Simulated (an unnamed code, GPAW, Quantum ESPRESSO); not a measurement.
# Bands by layer and vacuum level of monolayer T-CdI2

Wanted: the bands by layer, the work function or ionisation potential, and valence spectra of monolayer T-CdI2.

Calculated with the unnamed code, Quantum ESPRESSO 7.5 and GPAW 26.7.0; DFT, PBEsol, plane-wave PAW, default files, scalar-relativistic, in the first sound run; inputs show where later runs differ.

## Step 1: The structure

Symmetry: R3m, No. 160, trigonal system. Conventional cell: a = 4.351 Å, b = 4.351 Å, c = 93.108 Å, α = 90.00°, β = 90.00°, γ = 120.00°. I has 3 Cd at 3.04 Å nearest. Nearest to I lie 3 Cd at 3.04 Å. Nearest to I lie 3 Cd at 3.04 Å. Farther neighbours and most contacts between anions are not listed.

## Step 2: The crystal that the slab is cut from

The crystal itself, as given and without relaxation, is the reference for what the surface changes.

Contents of input.yaml:

```yaml
crystal:
  lattice:
    - [2.1754480527, 1.2559955188, 31.0359110013]
    - [-2.1754480527, 1.2559955188, 31.0359110013]
    - [0.0, -2.5119910377, 31.0359110013]
  atoms:
    - { symbol: I, position: [0.210699, 0.210699, 0.210699] }
    - { symbol: I, position: [0.99765, 0.99765, 0.99765] }
    - { symbol: I, position: [0.294283, 0.294283, 0.294283] }
    - { symbol: I, position: [0.377469, 0.377469, 0.377469] }
    - { symbol: I, position: [0.580787, 0.580787, 0.580787] }
    - { symbol: I, position: [0.747554, 0.747554, 0.747554] }
    - { symbol: I, position: [0.127389, 0.127389, 0.127389] }
    - { symbol: I, position: [0.830766, 0.830766, 0.830766] }
    - { symbol: Cd, position: [0.062514, 0.062514, 0.062514] }
    - { symbol: Cd, position: [0.645955, 0.645955, 0.645955] }
    - { symbol: Cd, position: [0.479088, 0.479088, 0.479088] }
    - { symbol: Cd, position: [0.895746, 0.895746, 0.895746] }
kpoints:
  mp_grid: { grid: [6, 6, 6] }
scf:
  occupations: { method: fermi_dirac, width: 0.02 }
  n_extra_bands: 4
hamiltonian:
  xc: pbesol
  pseudopotentials: { kind: paw }
output:
  forces: true
  stress: true
```

Started as:

```
$ dft run input.yaml --threads 4 --pin off --max-ram 12288MiB --backend cpu --events-out ev --progress --plain --runs-dir out
```

Numbers of over 12 decimals in the logs are rounded to 6 here.

Log:

```text
basis.fft_grid_basis auto: the FFT boxes are laid along the combinations [[1, 0, -1], [0, 1, -1], [0, 0, 1]] of the cell's own vectors, 4.351, 4.351 and 31.137 Å long. The dense box has 30×30×216 points. Along the cell's own vectors, as sized, it would have 216×216×216, 51.84 times as many. Of the 6 symmetry operations that the crystal satisfies within crystal.symmetry.tolerance (time reversal apart; of a slab, those [...]
scf.n_extra_bands = 4 over 108 filled bands (N_el = 216.0): the run solves 112 bands
Engine: dft, aarch64-unknown-linux-gnu
Pseudopotentials: kind: paw
Pseudopotential: I, paw, valence charge 17, recommended cutoff 420 eV (normal), I.paw
Pseudopotential: Cd, paw, valence charge 20, recommended cutoff 420 eV (normal), Cd.paw
Functional definition: PBEsol
  exchange = pbesol_x
  correlation = pbesol_c
Crystal: 12 atoms, lattice volume = 508.806 Å³
Basis set: ecut = 420 eV, 9991 PW (Γ), FFT grids on a1−a3, a2−a3, a3, exchange–correlation on 60×60×432 points (8 copies of the dense FFT grid, shifted against one another)
Bands: 112, of which v1, the nominal top of the filled ones, is band 108 counted from 1 (107 counted from 0)
Symmetry: 6 space group operations
Space group: R3m (ITA 160), of the structure as read, at distance tolerance 8.0e-5 Å
k-points: 32 of 216 (time reversal used)
Non-local potential: I, projectors of the file, l = 0: 2, l = 1: 2, l = 2: 2, l = 3: 2
Non-local potential: Cd, projectors of the file, l = 0: 3, l = 1: 2, l = 2: 2, l = 3: 1
PAW form: soft (Blöchl's): semilocal exchange-correlation on the pseudo side does not see the compensation charge
PAW frozen core: I, regenerated for the run's functional, and the local potential with it (the file was generated under x = pbe(κ = 0.804, μ = 0.219515), c = pbe(β = 0.066725))
PAW frozen core: Cd, regenerated for the run's functional, and the local potential with it (the file was generated under x = pbe(κ = 0.804, μ = 0.219515), c = pbe(β = 0.066725))
PAW one-centre angular grid: I, 590 points (default); XC on 64 Gauss nodes
PAW one-centre angular grid: Cd, 590 points (default); XC on 64 Gauss nodes
Initial density: superposition of atomic densities (neutral atoms: chi_scale 0, normalization atom), corrected by the library's trained network
Initial wavefunctions: pseudopotential atomic-orbital guess
Functional: x = pbesol(κ = 0.804, μ = 0.123457), c = pbesol(β = 0.046)
SCF iter   1: F=—  HF=-92201.053927 eV  |F-HF|=—  |Δ(HF+E_count)|=         —  Δρ=3.02e-3  dr2=6.97e-2  ethr=1.77e-3  ⟨swp⟩=6.5  Hψ=14510  notcnv=0
preconditioner: auto → Resta (q_TF=auto, 2.365 Å⁻¹)  ε∞=5.3  [insulator: Δε(μ)=2.323 eV  Ē_g=8.091 eV  σ=0.020 eV  W_gap=1.00  n_scr=118 (ndim 8)  ℏωp=16.8 eV  f_vac=0.248  D(μ)=0.00/eV (n_scr^D=0)  ε∞_Penn≈5.3]
SCF iter   2: F=—  HF=-92201.038908 eV  |F-HF|=—  |Δ(HF+E_count)|=   1.50e-2  Δρ=1.29e-3  dr2=1.60e-2  ethr=3.23e-5  ⟨swp⟩=2.3  Hψ=6230  notcnv=0
SCF iter   3: F=—  HF=-92201.036208 eV  |F-HF|=—  |Δ(HF+E_count)|=   2.70e-3  Δρ=3.02e-4  dr2=6.45e-4  ethr=7.43e-6  ⟨swp⟩=2.0  Hψ=4448  notcnv=0
SCF iter   4: F=—  HF=-92201.036415 eV  |F-HF|=—  |Δ(HF+E_count)|=   2.07e-4  Δρ=1.22e-4  dr2=1.18e-4  ethr=2.99e-7  ⟨swp⟩=2.0  Hψ=5079  notcnv=0
SCF iter   5: F=—  HF=-92201.036469 eV  |F-HF|=—  |Δ(HF+E_count)|=   5.37e-5  Δρ=4.74e-5  dr2=2.10e-5  ethr=5.48e-8  ⟨swp⟩=2.0  Hψ=5032  notcnv=0
SCF iter   6: F=—  HF=-92201.036871 eV  |F-HF|=—  |Δ(HF+E_count)|=   4.02e-4  Δρ=1.47e-5  dr2=3.29e-6  ethr=9.70e-9  ⟨swp⟩=2.1  Hψ=5417  notcnv=0
SCF iter   7: F=—  HF=-92201.036874 eV  |F-HF|=—  |Δ(HF+E_count)|=   3.62e-6  Δρ=5.68e-6  dr2=3.14e-7  ethr=1.52e-9  ⟨swp⟩=2.3  Hψ=5641  notcnv=0
SCF iter   8: F=-92201.036875 eV  HF=-92201.036875 eV  |F-HF|=2.05e-8  |Δ(HF+E_count)|=   3.51e-7  Δρ=1.98e-6  dr2=4.06e-8  ethr=4.63e-11  ⟨swp⟩=4.0  Hψ=12288  notcnv=0
SCF 1 converged in 8 iterations: F = -92201.036875 eV  dr2 = 4.06e-8
  greatest PAW one-centre occupation: 1.000 electrons in one spin orbital (limit 2), on the Cd atom at site 9 (counted from 0), in its partial waves of l = 0
SCF converged after 8 iterations
Free energy (F): -92201.036875 eV
Harris-Foulkes:  -92201.036875 eV  (|F-HF|=2.05e-8)
Internal energy: -92201.036875 eV  (E = F + TS)
E sigma→0 (E₀):  -92201.036875 eV
Fermi energy:    5.189285 eV
--- Per-component energies (eV) ---
  E_band       = -5465.039096
  E_kinetic    = 3523.908041
  E_local      = -39384.705529  (includes V_loc(G=0)·N_el)
  E_nonlocal   = -561.159830
  E_hartree    = 19178.284294
  E_xc         = -1710.360415
  E_vxc        = -1899.620635  (∫ρ·V_xc dr)
  E_paw        = -53951.244069  (= ΣΔE_a)
  E_vpaw       = -5500.018215  (= ΣTr[D̂ρ^β])
  E_aug_tail   = 0.000306  (compensation charges beyond the density's cutoff)
  E_ewald      = -19300.424648
  E_core_change = 4.664975  (= ΣΔE_core)
  E_smearing   = -0.000000  (= −TS)
  E_closure    = 0.000000  (closes the sum)
  Σ components = -92201.036875   (vs F -92201.036875, Δ=0.00e0)
--- Forces (eV/Å), atoms counted from 1 ---
  atom   1  I      0.00000000    -0.00000000     0.28050655
  atom   2  I      0.00000000     0.00000000    -0.27140239
  atom   3  I      0.00000000    -0.00000000     0.26688568
  atom   4  I      0.00000000    -0.00000000     0.27977386
  atom   5  I      0.00000000     0.00000000    -0.27941194
  atom   6  I      0.00000000     0.00000000    -0.27875303
  atom   7  I      0.00000000    -0.00000000     0.27282007
  atom   8  I      0.00000000     0.00000000    -0.26817993
  atom   9  Cd     0.00000000     0.00000000    -0.00107640
  atom  10  Cd     0.00000000    -0.00000000     0.00526440
  atom  11  Cd    -0.00000000     0.00000000    -0.00486795
  atom  12  Cd     0.00000000     0.00000000    -0.00156774
  max |Σ_I F_I| component: 8.82e-6 eV/Å
--- Stress (GPa, compression-positive) ---
       -1.951571       0.000000       0.000000
        0.000000      -1.951571      -0.000000
        0.000000      -0.000000      -1.387240
  P = ⅓ Tr σ = -1.7635 GPa (-17.635 kbar)
```

Elapsed: 47 s, on 4 threads of Arm Neoverse V1, shared host; peak memory 2.3 GiB.

Numbers from this step:

| Quantity | Value |
| --- | --- |
| free energy | -92201.0369 eV |
| Fermi energy | 5.189 eV |
| gap by band count | 2.364 eV |
| symmetry operations | 6 |
| pressure | -1.763 GPa |

Forces of up to 0.28 eV/Å remain, so this geometry is not at rest at this level. At -1.8 GPa the cell is away from the equilibrium volume of this level: left free, it would shrink.

## Step 3: Relaxation

System of this step: CdI2. The cell holds 3 atoms: 2 I and 1 Cd. Its edges and angles: a = 4.351 Å, b = 4.351 Å, c = 18.422 Å, α = 90.0°, β = 90.0°, γ = 120.0°. It derives from CdI2. How the cell was made: sheets cut from a layered crystal; 1 sheet. Regions: L1, 1 atom (1 I); L2, 1 atom (1 Cd); L3, 1 atom (1 I). Vacuum lies along c.

Levels and vacuum steps follow bond lengths, so the atoms are relaxed first. A dispersion term is on.

Contents of input.yaml:

```yaml
crystal:
  lattice:
    - [4.350896105, 0.0, 0.0]
    - [-2.175448053, 3.767986557, 0.0]
    - [0.0, 0.0, 18.4221436906]
  atoms:
    - { symbol: I, position: [0.666666667, 0.333333333, 0.592881256] }
    - { symbol: Cd, position: [0.0, 0.0, 0.499984838] }
    - { symbol: I, position: [0.333333333, 0.666666667, 0.407118744] }
kpoints:
  mp_grid: { grid: [6, 6, 1] }
scf:
  occupations: { method: fermi_dirac, width: 0.02 }
  n_extra_bands: 8
hamiltonian:
  xc: pbesol
  pseudopotentials: { kind: paw }
  dispersion: d3bj
output:
  forces: true
  write_potential: true
  volumetric_format: []
relax:
  f_tol: 0.03
  max_steps: 45
```

Log:

```text
Warning: at least one further symmetry operation maps every atom of the structure, as the run holds it, onto an atom to within 2.02e-5 (fractional), and is not used: no operation is sought that the atoms, as the run holds them, miss by more than 2.00e-5, twice crystal.symmetry.tolerance (1.0e-5). The run uses 6 unitary operations. The run imposes no operation that its atoms and lattice do not hold. Figures that only  [...]
[...]
Crystal: 3 atoms, lattice volume = 302.015 Å³
Basis set: ecut = 420 eV, 5935 PW (Γ), exchange–correlation on 60×60×250 points (8 copies of the dense FFT grid, shifted against one another)
Bands: 35, of which v1, the nominal top of the filled ones, is band 27 counted from 1 (26 counted from 0)
Symmetry: 6 space group operations
[...]
k-points: 7 of 36 (time reversal used)
[...]
SCF iter   1: F=—  HF=-23050.841899 eV  |F-HF|=—  |Δ(HF+E_count)|=         —  Δρ=1.88e-3  dr2=1.23e-2  ethr=1.77e-3  ⟨swp⟩=11.6  Hψ=1335  notcnv=0
[...]
SCF iter   6: F=-23050.838932 eV  HF=-23050.838932 eV  |F-HF|=3.31e-9  |Δ(HF+E_count)|=   4.07e-6  Δρ=7.32e-6  dr2=4.68e-7  ethr=8.07e-9  ⟨swp⟩=8.7  Hψ=1597  notcnv=0
SCF 1 converged in 6 iterations: F = -23050.838932 eV  dr2 = 4.68e-7
[...]
relax step   1: F+E_penalty+E_count = -23050.83893216 eV  Δ(F+E_penalty+E_count) = +0.000e0 eV  max|allowed force component| = 3.455e-1 eV/Å  Δτ_max = 0.0000 Å  (6 SCF iters, dr2 threshold 2.25e-5 eV, accepted)
[...]
iter 1 solved again at ethr=1.08e-5 eV; its pass at ethr=3.10e-3 eV (dr2=5.86e-3 eV) is discarded
SCF iter   1: F=—  HF=-23050.858836 eV  |F-HF|=—  |Δ(HF+E_count)|=         —  Δρ=1.99e-3  dr2=9.35e-3  ethr=1.08e-5  ⟨swp⟩=2.4  Hψ=1088  notcnv=0  defer=18
eigensolver tolerance schedule calibrated: the retry pair's looser diagonalisation under-reported the residual by θ = 0.37 (0.15/decade); ethr = c·dr2/N_el runs at the constant in force after the calibration composes with the one it found (an armed cap, an earlier calibration), c = 4.3e-2
[...]
SCF iter   2: F=—  HF=-23050.856693 eV  |F-HF|=—  |Δ(HF+E_count)|=   2.14e-3  Δρ=9.61e-4  dr2=1.63e-3  ethr=7.47e-6  ⟨swp⟩=2.7  Hψ=315  notcnv=0  defer=18
[...]
SCF iter   5: F=-23050.856367 eV  HF=-23050.856368 eV  |F-HF|=7.64e-7  |Δ(HF+E_count)|=   4.27e-6  Δρ=2.33e-5  dr2=1.91e-6  ethr=5.96e-9  ⟨swp⟩=11.0  Hψ=1751  notcnv=0
SCF 2 converged in 5 iterations: F = -23050.856367 eV  dr2 = 1.91e-6
relax step   2: F+E_penalty+E_count = -23050.85636704 eV  Δ(F+E_penalty+E_count) = -1.743e-2 eV  max|allowed force component| = 2.174e-1 eV/Å  Δτ_max = 0.1194 Å  (5 SCF iters, dr2 threshold 7.46e-6 eV, accepted)
SCF iter   1: F=—  HF=-23050.865889 eV  |F-HF|=—  |Δ(HF+E_count)|=         —  Δρ=8.07e-4  dr2=1.36e-3  ethr=2.80e-5  ⟨swp⟩=6.3  Hψ=750  notcnv=0  defer=18
[...]
SCF iter   4: F=-23050.865560 eV  HF=-23050.865560 eV  |F-HF|=8.14e-8  |Δ(HF+E_count)|=   4.13e-6  Δρ=2.40e-5  dr2=2.08e-6  ethr=5.47e-9  ⟨swp⟩=9.7  Hψ=1738  notcnv=0
SCF 3 converged in 4 iterations: F = -23050.865560 eV  dr2 = 2.08e-6
relax step   3: F+E_penalty+E_count = -23050.86555984 eV  Δ(F+E_penalty+E_count) = -9.193e-3 eV  max|allowed force component| = 2.289e-2 eV/Å  Δτ_max = 0.0480 Å  (4 SCF iters, dr2 threshold 2.95e-6 eV, accepted)
[...]
relax step   4: F+E_penalty+E_count = -23050.86556050 eV  Δ(F+E_penalty+E_count) = -6.605e-7 eV  max|allowed force component| = 2.243e-2 eV/Å  Δτ_max = 0.0000 Å  (4 SCF iters, accepted)
[...]
relax step   5: F+E_penalty+E_count = -23050.85928627 eV  Δ(F+E_penalty+E_count) = +6.274e-3 eV  max|allowed force component| = 2.560e-1 eV/Å  Δτ_max = 0.0327 Å  (6 SCF iters, rejected (line search))
[...]
SCF iter   1: F=—  HF=-23050.865521 eV  |F-HF|=—  |Δ(HF+E_count)|=         —  Δρ=9.12e-6  dr2=2.07e-7  ethr=7.24e-6  ⟨swp⟩=3.3  Hψ=1839  notcnv=0
eigensolver tolerance schedule: the retry pair's looser diagonalisation over-reported the residual by 18889.79 of it (diagonalisation noise at an unbounded share of the residual, at the tolerance the schedule requests for it); recorded, not acted on — ethr = c·dr2/N_el stays at c = 1.0e-1
[...]
SCF iter   2: F=—  HF=-23050.865561 eV  |F-HF|=—  |Δ(HF+E_count)|=   4.00e-5  Δρ=6.58e-6  dr2=1.01e-7  ethr=3.84e-10  ⟨swp⟩=3.6  Hψ=573  notcnv=0
SCF iter   3: F=-23050.865561 eV  HF=-23050.865561 eV  |F-HF|=1.43e-8  |Δ(HF+E_count)|=   2.73e-8  Δρ=3.19e-6  dr2=2.37e-8  ethr=1.85e-10  ⟨swp⟩=8.3  Hψ=1298  notcnv=0
SCF 6 converged in 3 iterations: F = -23050.865561 eV  dr2 = 2.37e-8
relax step   6: F+E_penalty+E_count = -23050.86556052 eV  Δ(F+E_penalty+E_count) = -1.481e-8 eV  max|allowed force component| = 2.249e-2 eV/Å  Δτ_max = 0.0000 Å  (3 SCF iters, accepted)
NSCF: frozen V_eff on 7 k-points
the band table was solved once a step of the walk had ended and its energy, with any forces and stress, was formed, with the checks that follow a solve (1300 applications of the Hamiltonian). They found nothing against the state; the energy, forces and stress were not computed again (output.eigenvalues in the input reference)
SCF converged after 3 iterations
Free energy (F): -23050.865561 eV
[...]
Internal energy: -23050.865561 eV  (E = F + TS)
E sigma→0 (E₀):  -23050.865561 eV
Fermi energy:    -0.792547 eV
[...]
--- Forces (eV/Å), atoms counted from 1 ---
  atom   1  I     -0.00000000     0.00000000    -0.02235325
  atom   2  Cd    -0.00000000    -0.00000000    -0.00014117
  atom   3  I      0.00000000     0.00000000     0.02249436
  max |Σ_I F_I| component: 6.33e-8 eV/Å
--- Band table (eV; the first three rows and the last of 7) ---
  k-point 0: bands = [... 23 lower, -2.4051, -2.4051, -2.1291, -2.1291, 0.7104, 2.2690, 4.0246, 4.0246, ... 4 higher]
  k-point 1: bands = [... 23 lower, -2.7619, -2.6944, -2.5261, -2.0887, 1.2056, 2.9297, 3.6911, 4.2652, ... 4 higher]
  k-point 2: bands = [... 23 lower, -3.3130, -3.2584, -2.3874, -2.1581, 0.8369, 3.1437, 4.3122, 4.9321, ... 4 higher]
  k-point 6: bands = [... 23 lower, -4.3080, -3.8918, -2.4675, -2.4675, 1.2266, 4.3783, 4.3784, 5.5612, ... 4 higher]
--- Relaxed structure (6 steps of the walk, 5 accepted, 0 SCFs on fresh bases) ---
  F+E_penalty+E_count = -23050.86556052 eV   max|allowed force component| = 2.249e-2 eV/Å
  atoms:
    - { symbol: I, position: [0.666667, 0.333333, 0.589006] }
    - { symbol: Cd, position: [0, 0, 0.499996] }
    - { symbol: I, position: [0.333333, 0.666667, 0.410983] }
```

The job ended after 7.5 s (4 threads; peak memory 0.59 GiB; 28 s of CPU time).

The steps of the relaxation:

```
step  energy less that of the first step (eV)  largest force component (eV/Å)
   1                                   0.0000                          0.3455
   2                                  -0.0174                          0.2174
   3                                  -0.0266                          0.0229
   4                                  -0.0266                          0.0224
   5                                  -0.0204                          0.2560
   6                                  -0.0266                          0.0225
```

Relaxation step 5 was tried and not accepted.

Forces are held to the 6 operations that the run works with; a distortion that breaks them can't arise in this run.

The atoms that moved most (Å):

```
atom     dx     dy      dz  length
  I1  0.000  0.000  -0.071   0.071
  I3  0.000  0.000   0.071   0.071
```

The relaxed structure:

```xyz
3
Lattice="4.3509 0.0000 0.0000 -2.1754 3.7680 0.0000 0.0000 0.0000 18.4221" Properties=species:S:1:pos:R:3
I     2.1754    1.2560   10.8508
Cd    0.0000    0.0000    9.2110
I     0.0000    2.5120    7.5712
```

This step gave:

- free energy: -23050.8656 eV
- Fermi energy: -0.7925 eV
- gap on the k-mesh: 2.577 eV
- ionisation potential, upper face: 6.499 eV
- upper vacuum level less the lowest empty level (Kohn–Sham affinity): 3.922 eV
- ionisation potential, lower face: 6.499 eV

The relaxation ends 8.9 meV an atom lower, with a largest force component of 0.022 eV/Å.

(Part 1 of 7 ends here.)

[Logs are printed without paths, hosts, clocks, repeated set-up lines and the standing remarks that a program may print on its own settings, such as how far it seeks lower states.]

[Hosts, paths, dates, database ids (printed as entryN), source tags and the programs' standing remarks are cut or masked in the printed files.]

[Maps of the electrostatic potential energy from the unnamed code leave out the sawtooth potential of an applied field or a dipole correction, so their vacuum need not be flat; work functions include it.]
